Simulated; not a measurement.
# The interstitial N_i (void) in SiC (P6_3mc) at charge +1

Aim: the structure, spin and electronic states of N_i (void) in SiC (P6_3mc) with charge +1. The model is a cell of 108 host atoms with 1 N put in.

Program: an electronic-structure code. Level of theory: plane-wave PAW DFT, r2SCAN; relaxation and single points of a defect supercell at fixed charge in a uniform background. Results are calculated unless marked as measured.

### Step 1. The starting structure

The cell holds 109 atoms: 54 Si, 54 C and 1 N. Its edges and angles: a = 9.236 Å, b = 9.236 Å, c = 15.108 Å, α = 90.0°, β = 90.0°, γ = 120.0°. It derives from SiC (space group P6_3mc). Nearest the centre at fractional (0.111, 0.222, 0.437): N109 at 0.00 Å, Si5 at 2.01 Å, Si53 at 2.01 Å, Si17 at 2.01 Å, C8 at 2.01 Å, C56 at 2.01 Å, C20 at 2.01 Å, Si74 at 2.37 Å. The cell carries charge +1.

Screening for the image-charge correction: ε∞ = (7.09, 7.09, 7.35), ε0 = (10.43, 10.43, 10.95), computed on the host (DFPT, PBEsol, on the r2SCAN cell), and a cell off the functional's own equilibrium shifts the ionic part.

The cell's shortest repeat is 9.2 Å.

### Step 2. Relaxing the atoms, r2SCAN

Random displacements of about 0.05 Å break the site symmetry at the start, so that the relaxation can reach a distorted minimum if there is one. Forces are taken at one point at (¼, ¼, ¼). The cell holds 1 electron fewer than the neutral one, with a uniform background that keeps it neutral on the whole.

Contents of qp1.relax/input.yaml:

```yaml
crystal:
  lattice:
    - [9.23599493, 0.0, 0.0]
    - [-4.61799746, 7.99860624, 0.0]
    - [0.0, 0.0, 15.1078644]
  atoms:
    - { symbol: Si, position: [0.11111111, 0.22222222, 0.8329854] }
    - { symbol: Si, position: [0.22222222, 0.11111111, 0.3329854] }
    - { symbol: Si, position: [0.22222222, 0.11111111, 0.66650102] }
    - { symbol: Si, position: [0.11111111, 0.22222222, 0.16650102] }
    - { symbol: Si, position: [0.0, 0.0, 0.49972248] }
    - { symbol: Si, position: [0.0, 0.0, 0.99972248] }
    - { symbol: C, position: [0.0, 0.0, 0.87436694] }
    - { symbol: C, position: [0.0, 0.0, 0.37436694] }
    - { symbol: C, position: [0.11111111, 0.22222222, 0.70799668] }
    - { symbol: C, position: [0.22222222, 0.11111111, 0.20799668] }
    - { symbol: C, position: [0.22222222, 0.11111111, 0.54152848] }
    - { symbol: C, position: [0.11111111, 0.22222222, 0.04152848] }
    - { symbol: Si, position: [0.11111111, 0.55555556, 0.8329854] }
    - { symbol: Si, position: [0.22222222, 0.44444444, 0.3329854] }
    - { symbol: Si, position: [0.22222222, 0.44444444, 0.66650102] }
    - { symbol: Si, position: [0.11111111, 0.55555556, 0.16650102] }
    - { symbol: Si, position: [0.0, 0.33333333, 0.49972248] }
    - { symbol: Si, position: [0.0, 0.33333333, 0.99972248] }
    - { symbol: C, position: [0.0, 0.33333333, 0.87436694] }
    - { symbol: C, position: [0.0, 0.33333333, 0.37436694] }
    - { symbol: C, position: [0.11111111, 0.55555556, 0.70799668] }
    - { symbol: C, position: [0.22222222, 0.44444444, 0.20799668] }
    - { symbol: C, position: [0.22222222, 0.44444444, 0.54152848] }
    - { symbol: C, position: [0.11111111, 0.55555556, 0.04152848] }
    - { symbol: Si, position: [0.11111111, 0.88888889, 0.8329854] }
    - { symbol: Si, position: [0.22222222, 0.77777778, 0.3329854] }
    - { symbol: Si, position: [0.22222222, 0.77777778, 0.66650102] }
    - { symbol: Si, position: [0.11111111, 0.88888889, 0.16650102] }
    - { symbol: Si, position: [0.0, 0.66666667, 0.49972248] }
    - { symbol: Si, position: [0.0, 0.66666667, 0.99972248] }
    - { symbol: C, position: [0.0, 0.66666667, 0.87436694] }
    - { symbol: C, position: [0.0, 0.66666667, 0.37436694] }
    - { symbol: C, position: [0.11111111, 0.88888889, 0.70799668] }
    - { symbol: C, position: [0.22222222, 0.77777778, 0.20799668] }
    - { symbol: C, position: [0.22222222, 0.77777778, 0.54152848] }
    - { symbol: C, position: [0.11111111, 0.88888889, 0.04152848] }
    - { symbol: Si, position: [0.44444444, 0.22222222, 0.8329854] }
    - { symbol: Si, position: [0.55555556, 0.11111111, 0.3329854] }
    - { symbol: Si, position: [0.55555556, 0.11111111, 0.66650102] }
    - { symbol: Si, position: [0.44444444, 0.22222222, 0.16650102] }
    - { symbol: Si, position: [0.33333333, 0.0, 0.49972248] }
    - { symbol: Si, position: [0.33333333, 0.0, 0.99972248] }
    - { symbol: C, position: [0.33333333, 0.0, 0.87436694] }
    - { symbol: C, position: [0.33333333, 0.0, 0.37436694] }
    - { symbol: C, position: [0.44444444, 0.22222222, 0.70799668] }
    - { symbol: C, position: [0.55555556, 0.11111111, 0.20799668] }
    - { symbol: C, position: [0.55555556, 0.11111111, 0.54152848] }
    - { symbol: C, position: [0.44444444, 0.22222222, 0.04152848] }
    - { symbol: Si, position: [0.44444444, 0.55555556, 0.8329854] }
    - { symbol: Si, position: [0.55555556, 0.44444444, 0.3329854] }
    - { symbol: Si, position: [0.55555556, 0.44444444, 0.66650102] }
    - { symbol: Si, position: [0.44444444, 0.55555556, 0.16650102] }
    - { symbol: Si, position: [0.33333333, 0.33333333, 0.49972248] }
    - { symbol: Si, position: [0.33333333, 0.33333333, 0.99972248] }
    - { symbol: C, position: [0.33333333, 0.33333333, 0.87436694] }
    - { symbol: C, position: [0.33333333, 0.33333333, 0.37436694] }
    - { symbol: C, position: [0.44444444, 0.55555556, 0.70799668] }
    - { symbol: C, position: [0.55555556, 0.44444444, 0.20799668] }
    - { symbol: C, position: [0.55555556, 0.44444444, 0.54152848] }
    - { symbol: C, position: [0.44444444, 0.55555556, 0.04152848] }
[... 34 lines left out ...]
    - { symbol: C, position: [0.88888889, 0.44444444, 0.54152848] }
    - { symbol: C, position: [0.77777778, 0.55555556, 0.04152848] }
    - { symbol: Si, position: [0.77777778, 0.88888889, 0.8329854] }
    - { symbol: Si, position: [0.88888889, 0.77777778, 0.3329854] }
    - { symbol: Si, position: [0.88888889, 0.77777778, 0.66650102] }
    - { symbol: Si, position: [0.77777778, 0.88888889, 0.16650102] }
    - { symbol: Si, position: [0.66666667, 0.66666667, 0.49972248] }
    - { symbol: Si, position: [0.66666667, 0.66666667, 0.99972248] }
    - { symbol: C, position: [0.66666667, 0.66666667, 0.87436694] }
    - { symbol: C, position: [0.66666667, 0.66666667, 0.37436694] }
    - { symbol: C, position: [0.77777778, 0.88888889, 0.70799668] }
    - { symbol: C, position: [0.88888889, 0.77777778, 0.20799668] }
    - { symbol: C, position: [0.88888889, 0.77777778, 0.54152848] }
    - { symbol: C, position: [0.77777778, 0.88888889, 0.04152848] }
    - { symbol: "N", position: [0.111111, 0.222222, 0.437048] }
  host:
    repeats: [3, 3, 1]
    atoms:
      - { symbol: Si, position: [0.33333333, 0.66666667, 0.8329854] }
      - { symbol: Si, position: [0.66666667, 0.33333333, 0.3329854] }
      # ... 10 more atoms of the perfect host
total_charge: 1
basis:
  ecutwfc: 500
  xc_grid: 2
hamiltonian:
  xc: r2scan
  pseudopotentials: { kind: paw, paw: { folder: soft_1 } }
kpoints:
  mp_grid: { grid: [1, 1, 1], shift: [0.25, 0.25, 0.25] }
scf:
  occupations: { method: fixed }
  max_iter: 60
output:
  forces: true
  charged_corrections:
    epsilon: [7.09, 7.09, 7.35]
    static_epsilon: [10.43, 10.43, 10.95]
    defect_position: [0.111111, 0.222222, 0.437048]
relax:
  f_tol: 0.02
  max_steps: 80
  random_displacement: { amplitude: 0.05, seed: 1924 }
checkpoint:
  write: "../qp1.relax.run"
  compress: false
  write_wavefunctions: true
  write_every: 100000
```

Launch:

```bash
$ dft run input.yaml --threads 4 --pin off --max-ram 15073MiB --backend cpu --events-out ev --progress --plain --runs-dir out
```

Numbers of over 12 decimals in the logs are rounded to 6 here.

What it wrote:

```text
[... repeated set-up lines and file paths are left out, and long positions are rounded to six places ...]
Engine: dft, aarch64-unknown-linux-gnu
Pseudopotentials: kind: paw
Pseudopotential: Si, paw, valence charge 4, recommended cutoff 500 eV (meta_gga), soft_1/Si.paw
Pseudopotential: C, paw, valence charge 4, recommended cutoff 500 eV (meta_gga), soft_1/C.paw
Pseudopotential: N, paw, valence charge 5, recommended cutoff 500 eV (meta_gga), soft_1/N.paw
Functional definition: r2SCAN
  parameter k0 = 0.174
  parameter k1 = 0.065
  parameter a1 = 4.9479
  exchange = r2scan_x(k0 = k0, k1 = k1, a1 = a1)
  correlation = r2scan_c
Crystal: 109 atoms, lattice volume = 1116.095 Å³
Basis set: ecut = 500 eV, 28399 PW (Γ), exchange–correlation on 144×144×240 points (8 copies of the dense FFT grid, shifted against one another)
Bands: 327, of which v1, the nominal top of the filled ones, is band 218 counted from 1 (217 counted from 0)
Symmetry: 1 space group operations
k-points: 1
Non-local potential: Si, projectors of the file, l = 0: 2, l = 1: 2, l = 2: 1
Non-local potential: C, projectors of the file, l = 0: 2, l = 1: 2, l = 2: 1
Non-local potential: N, projectors of the file, l = 0: 2, l = 1: 2, l = 2: 1
PAW form: soft (Blöchl's): semilocal exchange-correlation on the pseudo side does not see the compensation charge
PAW frozen core: Si, regenerated for the run's functional (the file was generated under x = pbe(κ = 0.804, μ = 0.219515), c = pbe(β = 0.066725))
PAW frozen core: C, regenerated for the run's functional (the file was generated under x = pbe(κ = 0.804, μ = 0.219515), c = pbe(β = 0.066725))
PAW frozen core: N, regenerated for the run's functional (the file was generated under x = pbe(κ = 0.804, μ = 0.219515), c = pbe(β = 0.066725))
PAW one-centre angular grid: Si, 302 points (default); XC on 160 Gauss nodes
PAW one-centre angular grid: C, 302 points (default); XC on 219 of its mesh's 2255 points in the sphere
PAW one-centre angular grid: N, 302 points (default); XC on 160 Gauss nodes
Initial density: superposition of atomic densities (chi_scale 0.1, normalization cell, long waves kept (reshape's long-wave potential 0.40 eV rms))
Initial wavefunctions: pseudopotential atomic-orbital guess
Functional: x = r2scan, c = r2scan; τ floored in thin density (d = 2e-4 eV/Å³)
SCF iter   1: F=—  HF=-48580.220047 eV  |F-HF|=—  |Δ(HF+E_count)|=         —  Δρ=1.36e-1  dr2=2.63e2  dr2_τ=2.79e1  ethr=3.10e-3  ⟨swp⟩=5.0  Hψ=1125  notcnv=0  defer=107
preconditioner: auto → Resta (q_TF=auto, 2.333 Å⁻¹)  ε∞=3.9  [insulator: Δε(μ)=0.231 eV  Ē_g=13.625 eV  n_scr=244 (ndim 8)  ℏωp=23.2 eV  f_vac=0.000  ε∞_Penn≈3.9]
SCF iter   2: F=—  HF=-48516.495426 eV  |F-HF|=—  |Δ(HF+E_count)|=    6.37e1  Δρ=5.23e-2  dr2=2.91e1  dr2_τ=3.87e0  ethr=3.10e-3  ⟨swp⟩=5.0  Hψ=690  notcnv=0  defer=107
SCF iter   3: F=—  HF=-48518.338329 eV  |F-HF|=—  |Δ(HF+E_count)|=    1.84e0  Δρ=2.83e-2  dr2=9.61e0  dr2_τ=1.07e0  ethr=3.10e-3  ⟨swp⟩=5.0  Hψ=565  notcnv=0  defer=107
SCF iter   4: F=—  HF=-48517.847245 eV  |F-HF|=—  |Δ(HF+E_count)|=   4.91e-1  Δρ=1.25e-2  dr2=1.33e0  dr2_τ=9.94e-2  ethr=2.20e-3  ⟨swp⟩=4.0  Hψ=560  notcnv=0  defer=107
SCF iter   5: F=—  HF=-48517.989232 eV  |F-HF|=—  |Δ(HF+E_count)|=   1.42e-1  Δρ=4.91e-3  dr2=2.30e-1  dr2_τ=1.23e-2  ethr=3.06e-4  ⟨swp⟩=3.0  Hψ=340  notcnv=0  defer=107
SCF iter   6: F=—  HF=-48517.984162 eV  |F-HF|=—  |Δ(HF+E_count)|=   5.07e-3  Δρ=2.24e-3  dr2=5.27e-2  dr2_τ=3.48e-3  ethr=5.27e-5  ⟨swp⟩=3.0  Hψ=447  notcnv=0  defer=107
SCF iter   7: F=—  HF=-48517.983157 eV  |F-HF|=—  |Δ(HF+E_count)|=   1.01e-3  Δρ=5.18e-4  dr2=1.98e-3  dr2_τ=2.84e-4  ethr=1.21e-5  ⟨swp⟩=3.0  Hψ=230  notcnv=0  defer=107
SCF iter   8: F=—  HF=-48517.983578 eV  |F-HF|=—  |Δ(HF+E_count)|=   4.21e-4  Δρ=2.31e-4  dr2=5.22e-4  dr2_τ=2.04e-5  ethr=4.55e-7  ⟨swp⟩=2.0  Hψ=545  notcnv=0  defer=107
SCF iter   9: F=—  HF=-48517.983680 eV  |F-HF|=—  |Δ(HF+E_count)|=   1.02e-4  Δρ=7.40e-5  dr2=6.69e-5  dr2_τ=3.37e-6  ethr=1.20e-7  ⟨swp⟩=2.0  Hψ=443  notcnv=0  defer=107
SCF iter  10: F=—  HF=-48517.983682 eV  |F-HF|=—  |Δ(HF+E_count)|=   2.52e-6  Δρ=4.36e-5  dr2=1.59e-5  dr2_τ=8.93e-7  ethr=1.53e-8  ⟨swp⟩=2.0  Hψ=443  notcnv=0  defer=107
SCF iter  11: F=-48517.983681 eV  HF=-48517.983682 eV  |F-HF|=5.83e-7  |Δ(HF+E_count)|=   6.17e-7  Δρ=1.13e-5  dr2=1.21e-6  dr2_τ=6.41e-8  ethr=2.29e-9  ⟨swp⟩=4.0  Hψ=887  notcnv=0
SCF 1 converged in 11 iterations: F = -48517.983681 eV  dr2 = 1.21e-6
  greatest PAW one-centre occupation: 0.868 electrons in one spin orbital (limit 2), on the N atom at site 108 (counted from 0), in its partial waves of l = 0
relax step   1: F+E_penalty+E_count = -48517.98368116 eV  Δ(F+E_penalty+E_count) = +0.000e0 eV  max|allowed force component| = 3.143e0 eV/Å  Δτ_max = 0.0000 Å  (11 SCF iters, dr2 threshold 1.00e-5 eV, accepted)
[... the SCF cycles and remarks between the steps are left out from here to the last step ...]
relax step   2: F+E_penalty+E_count = -48521.08409298 eV  Δ(F+E_penalty+E_count) = -3.100e0 eV  max|allowed force component| = 1.825e0 eV/Å  Δτ_max = 0.0818 Å  (7 SCF iters, dr2 threshold 1.00e-4 eV, accepted)
relax step   3: F+E_penalty+E_count = -48522.61856328 eV  Δ(F+E_penalty+E_count) = -1.534e0 eV  max|allowed force component| = 1.345e0 eV/Å  Δτ_max = 0.2000 Å  (7 SCF iters, dr2 threshold 1.00e-4 eV, accepted)
relax step   4: F+E_penalty+E_count = -48523.11734837 eV  Δ(F+E_penalty+E_count) = -4.988e-1 eV  max|allowed force component| = 1.133e0 eV/Å  Δτ_max = 0.0975 Å  (6 SCF iters, dr2 threshold 1.00e-4 eV, accepted)
relax step   5: F+E_penalty+E_count = -48523.42427300 eV  Δ(F+E_penalty+E_count) = -3.069e-1 eV  max|allowed force component| = 8.172e-1 eV/Å  Δτ_max = 0.1687 Å  (6 SCF iters, dr2 threshold 1.00e-4 eV, accepted)
relax step   6: F+E_penalty+E_count = -48523.58408248 eV  Δ(F+E_penalty+E_count) = -1.598e-1 eV  max|allowed force component| = 7.223e-1 eV/Å  Δτ_max = 0.1242 Å  (5 SCF iters, dr2 threshold 1.00e-4 eV, accepted)
relax step   7: F+E_penalty+E_count = -48523.85503997 eV  Δ(F+E_penalty+E_count) = -2.710e-1 eV  max|allowed force component| = 1.035e0 eV/Å  Δτ_max = 0.1950 Å  (6 SCF iters, dr2 threshold 1.00e-4 eV, accepted)
relax step   8: F+E_penalty+E_count = -48524.17255365 eV  Δ(F+E_penalty+E_count) = -3.175e-1 eV  max|allowed force component| = 1.105e0 eV/Å  Δτ_max = 0.1950 Å  (6 SCF iters, dr2 threshold 1.00e-4 eV, accepted)
relax step   9: F+E_penalty+E_count = -48524.34873433 eV  Δ(F+E_penalty+E_count) = -1.762e-1 eV  max|allowed force component| = 2.631e0 eV/Å  Δτ_max = 0.1920 Å  (5 SCF iters, dr2 threshold 1.00e-4 eV, accepted)
relax step  10: F+E_penalty+E_count = -48524.79037114 eV  Δ(F+E_penalty+E_count) = -4.416e-1 eV  max|allowed force component| = 1.933e0 eV/Å  Δτ_max = 0.2000 Å  (6 SCF iters, dr2 threshold 1.00e-4 eV, accepted)
relax step  11: F+E_penalty+E_count = -48525.34095629 eV  Δ(F+E_penalty+E_count) = -5.506e-1 eV  max|allowed force component| = 2.447e0 eV/Å  Δτ_max = 0.2000 Å  (6 SCF iters, dr2 threshold 1.00e-4 eV, accepted)
relax step  12: F+E_penalty+E_count = -48526.19308075 eV  Δ(F+E_penalty+E_count) = -8.521e-1 eV  max|allowed force component| = 3.023e0 eV/Å  Δτ_max = 0.1939 Å  (6 SCF iters, dr2 threshold 1.00e-4 eV, accepted)
relax step  13: F+E_penalty+E_count = -48527.00325904 eV  Δ(F+E_penalty+E_count) = -8.102e-1 eV  max|allowed force component| = 6.888e-1 eV/Å  Δτ_max = 0.2000 Å  (6 SCF iters, dr2 threshold 1.00e-4 eV, accepted)
relax step  14: F+E_penalty+E_count = -48526.99672631 eV  Δ(F+E_penalty+E_count) = +6.533e-3 eV  max|allowed force component| = 8.886e-1 eV/Å  Δτ_max = 0.1501 Å  (6 SCF iters, dr2 threshold 2.97e-5 eV, rejected (line search))
relax step  15: F+E_penalty+E_count = -48527.10187895 eV  Δ(F+E_penalty+E_count) = -9.862e-2 eV  max|allowed force component| = 4.596e-1 eV/Å  Δτ_max = 0.0721 Å  (7 SCF iters, accepted)
relax step  16: F+E_penalty+E_count = -48527.08350694 eV  Δ(F+E_penalty+E_count) = +1.837e-2 eV  max|allowed force component| = 7.090e-1 eV/Å  Δτ_max = 0.0792 Å  (6 SCF iters, dr2 threshold 1.32e-5 eV, rejected (line search))
relax step  17: F+E_penalty+E_count = -48527.11346330 eV  Δ(F+E_penalty+E_count) = -1.158e-2 eV  max|allowed force component| = 9.154e-2 eV/Å  Δτ_max = 0.0383 Å  (7 SCF iters, accepted)
relax step  18: F+E_penalty+E_count = -48527.11397716 eV  Δ(F+E_penalty+E_count) = -5.139e-4 eV  max|allowed force component| = 5.144e-2 eV/Å  Δτ_max = 0.0116 Å  (5 SCF iters, dr2 threshold 5.24e-7 eV, accepted)
SCF iter   1: F=—  HF=-48527.114534 eV  |F-HF|=—  |Δ(HF+E_count)|=         —  Δρ=1.61e-4  dr2=1.83e-4  dr2_τ=2.49e-4  ethr=4.58e-7  ⟨swp⟩=5.0  Hψ=786  notcnv=0  defer=107
SCF iter   2: F=—  HF=-48527.114606 eV  |F-HF|=—  |Δ(HF+E_count)|=   7.18e-5  Δρ=8.14e-5  dr2=4.00e-5  dr2_τ=8.03e-7  ethr=4.20e-8  ⟨swp⟩=2.0  Hψ=553  notcnv=0  defer=103
SCF iter   3: F=—  HF=-48527.114153 eV  |F-HF|=—  |Δ(HF+E_count)|=   4.53e-4  Δρ=1.39e-5  dr2=1.23e-6  dr2_τ=1.59e-7  ethr=9.17e-9  ⟨swp⟩=2.0  Hψ=442  notcnv=0  defer=103
SCF iter   4: F=—  HF=-48527.114153 eV  |F-HF|=—  |Δ(HF+E_count)|=   3.76e-7  Δρ=3.97e-6  dr2=1.38e-7  dr2_τ=2.05e-8  ethr=2.83e-10  ⟨swp⟩=3.0  Hψ=443  notcnv=0  defer=103
SCF iter   5: F=-48527.114153 eV  HF=-48527.114153 eV  |F-HF|=9.64e-9  |Δ(HF+E_count)|=   2.31e-8  Δρ=1.42e-6  dr2=2.09e-8  dr2_τ=3.16e-9  ethr=2.29e-11  ⟨swp⟩=5.0  Hψ=1148  notcnv=0
SCF 19 converged in 5 iterations: F = -48527.114153 eV  dr2 = 2.09e-8
relax step  19: F+E_penalty+E_count = -48527.11415334 eV  Δ(F+E_penalty+E_count) = -1.762e-4 eV  max|allowed force component| = 1.025e-2 eV/Å  Δτ_max = 0.0036 Å  (5 SCF iters, accepted)
NSCF: frozen V_eff on 1 k-points
the band table was solved once a step of the walk had ended and its energy, with any forces and stress, was formed, with the checks that follow a solve (1678 applications of the Hamiltonian). They found nothing against the state; [...]
iter 1 solved again at ethr=4.77e-12 eV; its pass at ethr=3.10e-3 eV (dr2=2.08e-8 eV) is discarded
SCF iter   1: F=—  HF=-48527.114153 eV  |F-HF|=—  |Δ(HF+E_count)|=         —  Δρ=1.42e-6  dr2=2.09e-8  dr2_τ=3.16e-9  ethr=4.77e-12  ⟨swp⟩=1.0  Hψ=911  notcnv=0
SCF iter   2: F=-48527.114153 eV  HF=-48527.114153 eV  |F-HF|=1.40e-9  |Δ(HF+E_count)|=   1.36e-9  Δρ=5.47e-7  dr2=2.45e-9  dr2_τ=5.89e-10  ethr=4.77e-12  ⟨swp⟩=4.0  Hψ=985  notcnv=0
SCF 20 converged in 2 iterations: F = -48527.114153 eV  dr2 = 2.45e-9
NSCF: frozen V_eff on 1 k-points
the band table was solved once a step of the walk had ended and its energy, with any forces and stress, was formed, with the checks that follow a solve (1056 applications of the Hamiltonian). They found nothing against the state; [...]
SCF converged after 2 iterations
Free energy (F): -48527.114153 eV
Harris-Foulkes:  -48527.114153 eV  (|F-HF|=1.40e-9)
Internal energy: -48527.114153 eV  (E = F + TS)
E sigma→0 (E₀):  -48527.114153 eV
Fermi energy:    9.758888 eV
--- Per-component energies (eV) ---
  E_band       = 1378.420067
  E_kinetic    = 7343.986939
  E_local      = -5411.626651  (includes V_loc(G=0)·N_el)
  E_nonlocal   = 2416.417682
  E_hartree    = 1847.360887
  E_xc         = -5531.931498
  E_vxc        = -6438.590179  (∫ρ·V_xc dr)
  E_paw        = -33605.252302  (= ΣΔE_a)
  E_vpaw       = -527.075709  (= ΣTr[D̂ρ^β])
  E_aug_tail   = 0.000799  (compensation charges beyond the density's cutoff)
  E_vtau       = 300.585530  (kinetic-family band-sum trace: ∫τ·v_τ [+ j·A + Jᵃ·Aᵃ] dr)
  E_ewald      = -15580.575268
  E_core_change = -5.494742  (= ΣΔE_core)
  E_smearing   = -0.000000  (= −TS)
  E_closure    = 0.000000  (closes the sum)
  E_deformation_potential = 18.179519  (in the stress; not in F)
  Σ components = -48527.114153   (vs F -48527.114153, Δ=0.00e0)
--- Forces (eV/Å), atoms counted from 1 ---
  atom   1  Si     0.00050401     0.00003252    -0.00023362
  atom   2  Si     0.00180871     0.00598954    -0.00306257
  [... 2 atoms left out ...]
  atom   5  Si     0.00346041     0.00239090     0.00604583
  [... 2 atoms left out ...]
  atom   8  C      0.00285873     0.00564780     0.00894905
  [... 5 atoms left out ...]
  atom  14  Si     0.00055681     0.00013635    -0.00119619
  [... 2 atoms left out ...]
  atom  17  Si     0.00032265    -0.00005881    -0.00051460
  [... 2 atoms left out ...]
  atom  20  C      0.00008716     0.00040503     0.00007648
  [... 32 atoms left out ...]
  atom  53  Si     0.00044801    -0.00170587    -0.00030777
  [... 2 atoms left out ...]
  atom  56  C     -0.00129985    -0.00243002    -0.00014682
  [... 17 atoms left out ...]
  atom  74  Si    -0.00183075     0.00181783    -0.00605442
  [... 34 atoms left out ...]
  atom 109  N     -0.00446662    -0.00687058    -0.01067292
  max |Σ_I F_I| component: 4.53e-2 eV/Å
--- Charged-cell corrections in eV (Makov–Payne, q = +1.000 e, ε = [10.430, 10.430, 10.950]) ---
  F (periodic)     = -48527.114153  (uncorrected; the corrections below are reported, never added to it)
  E_corr1          = +0.166523  (monopole, q²α_M/2ε̄L, of the cell on which ε is isotropic)
  F Makov-Payne    = -48526.947631  (F + E_corr1; no measured alignment; for a localised charge, not one spread in a band: unchecked)
  no potential alignment in this run, which stands beside a crystal: run the host's input off dft write-host-input, and read the two finished runs by dft place-levels (neither reads a slab, a wire or a sheet, whose cell leaves a vacuum)
--- Band table (eV) ---
  k-point 0: bands = ["-10.3985", "-6.3734", "-6.0762", "-5.9276", [... 319 left out ...] "18.1890", "18.2424", "18.2675", "18.2936"]
--- Relaxed structure (19 steps of the walk, 17 accepted, 0 SCFs on fresh bases) ---
  F+E_penalty+E_count = -48527.11415334 eV   max|allowed force component| = 1.025e-2 eV/Å
  atoms:
    - { symbol: Si, position: [0.112201, 0.223833, 0.833895] }
    - { symbol: Si, position: [0.246642, 0.122508, 0.336647] }
    [... 2 atoms left out ...]
    - { symbol: Si, position: [0.016474, 0.015162, 0.515487] }
    [... 2 atoms left out ...]
    - { symbol: C, position: [-0.060168, -0.029219, 0.349239] }
    [... 5 atoms left out ...]
    - { symbol: Si, position: [0.220329, 0.443392, 0.332767] }
    [... 2 atoms left out ...]
    - { symbol: Si, position: [0.001087, 0.335217, 0.499684] }
    [... 2 atoms left out ...]
    - { symbol: C, position: [-0.003474, 0.330234, 0.373480] }
    [... 32 atoms left out ...]
    - { symbol: Si, position: [0.339687, 0.340318, 0.502592] }
    [... 2 atoms left out ...]
    - { symbol: C, position: [0.340508, 0.341280, 0.376174] }
    [... 17 atoms left out ...]
    - { symbol: Si, position: [0.863858, 0.115050, 0.325379] }
    [... 34 atoms left out ...]
    - { symbol: N, position: [0.066865, 0.045241, 0.404933] }
```

Elapsed: 9.8 min, on 4 threads of Arm Neoverse V1, shared host; peak memory 3 GiB.

[end of part 1 of 2]

[Logs are printed without paths, hosts, clocks, repeated set-up lines and the standing remarks that a program may print on its own settings, such as how far it seeks lower states.]

[Hosts, paths, dates, database ids (printed as entryN), source tags and the programs' standing remarks are cut or masked in the printed files.]

[A defect's name tells the site on which it was built; relaxed atoms can leave that site.]

[For some hosts the program warned that the k-mesh of the response run may be too coarse for force constants and the static dielectric constant; such warnings are not shown here.]
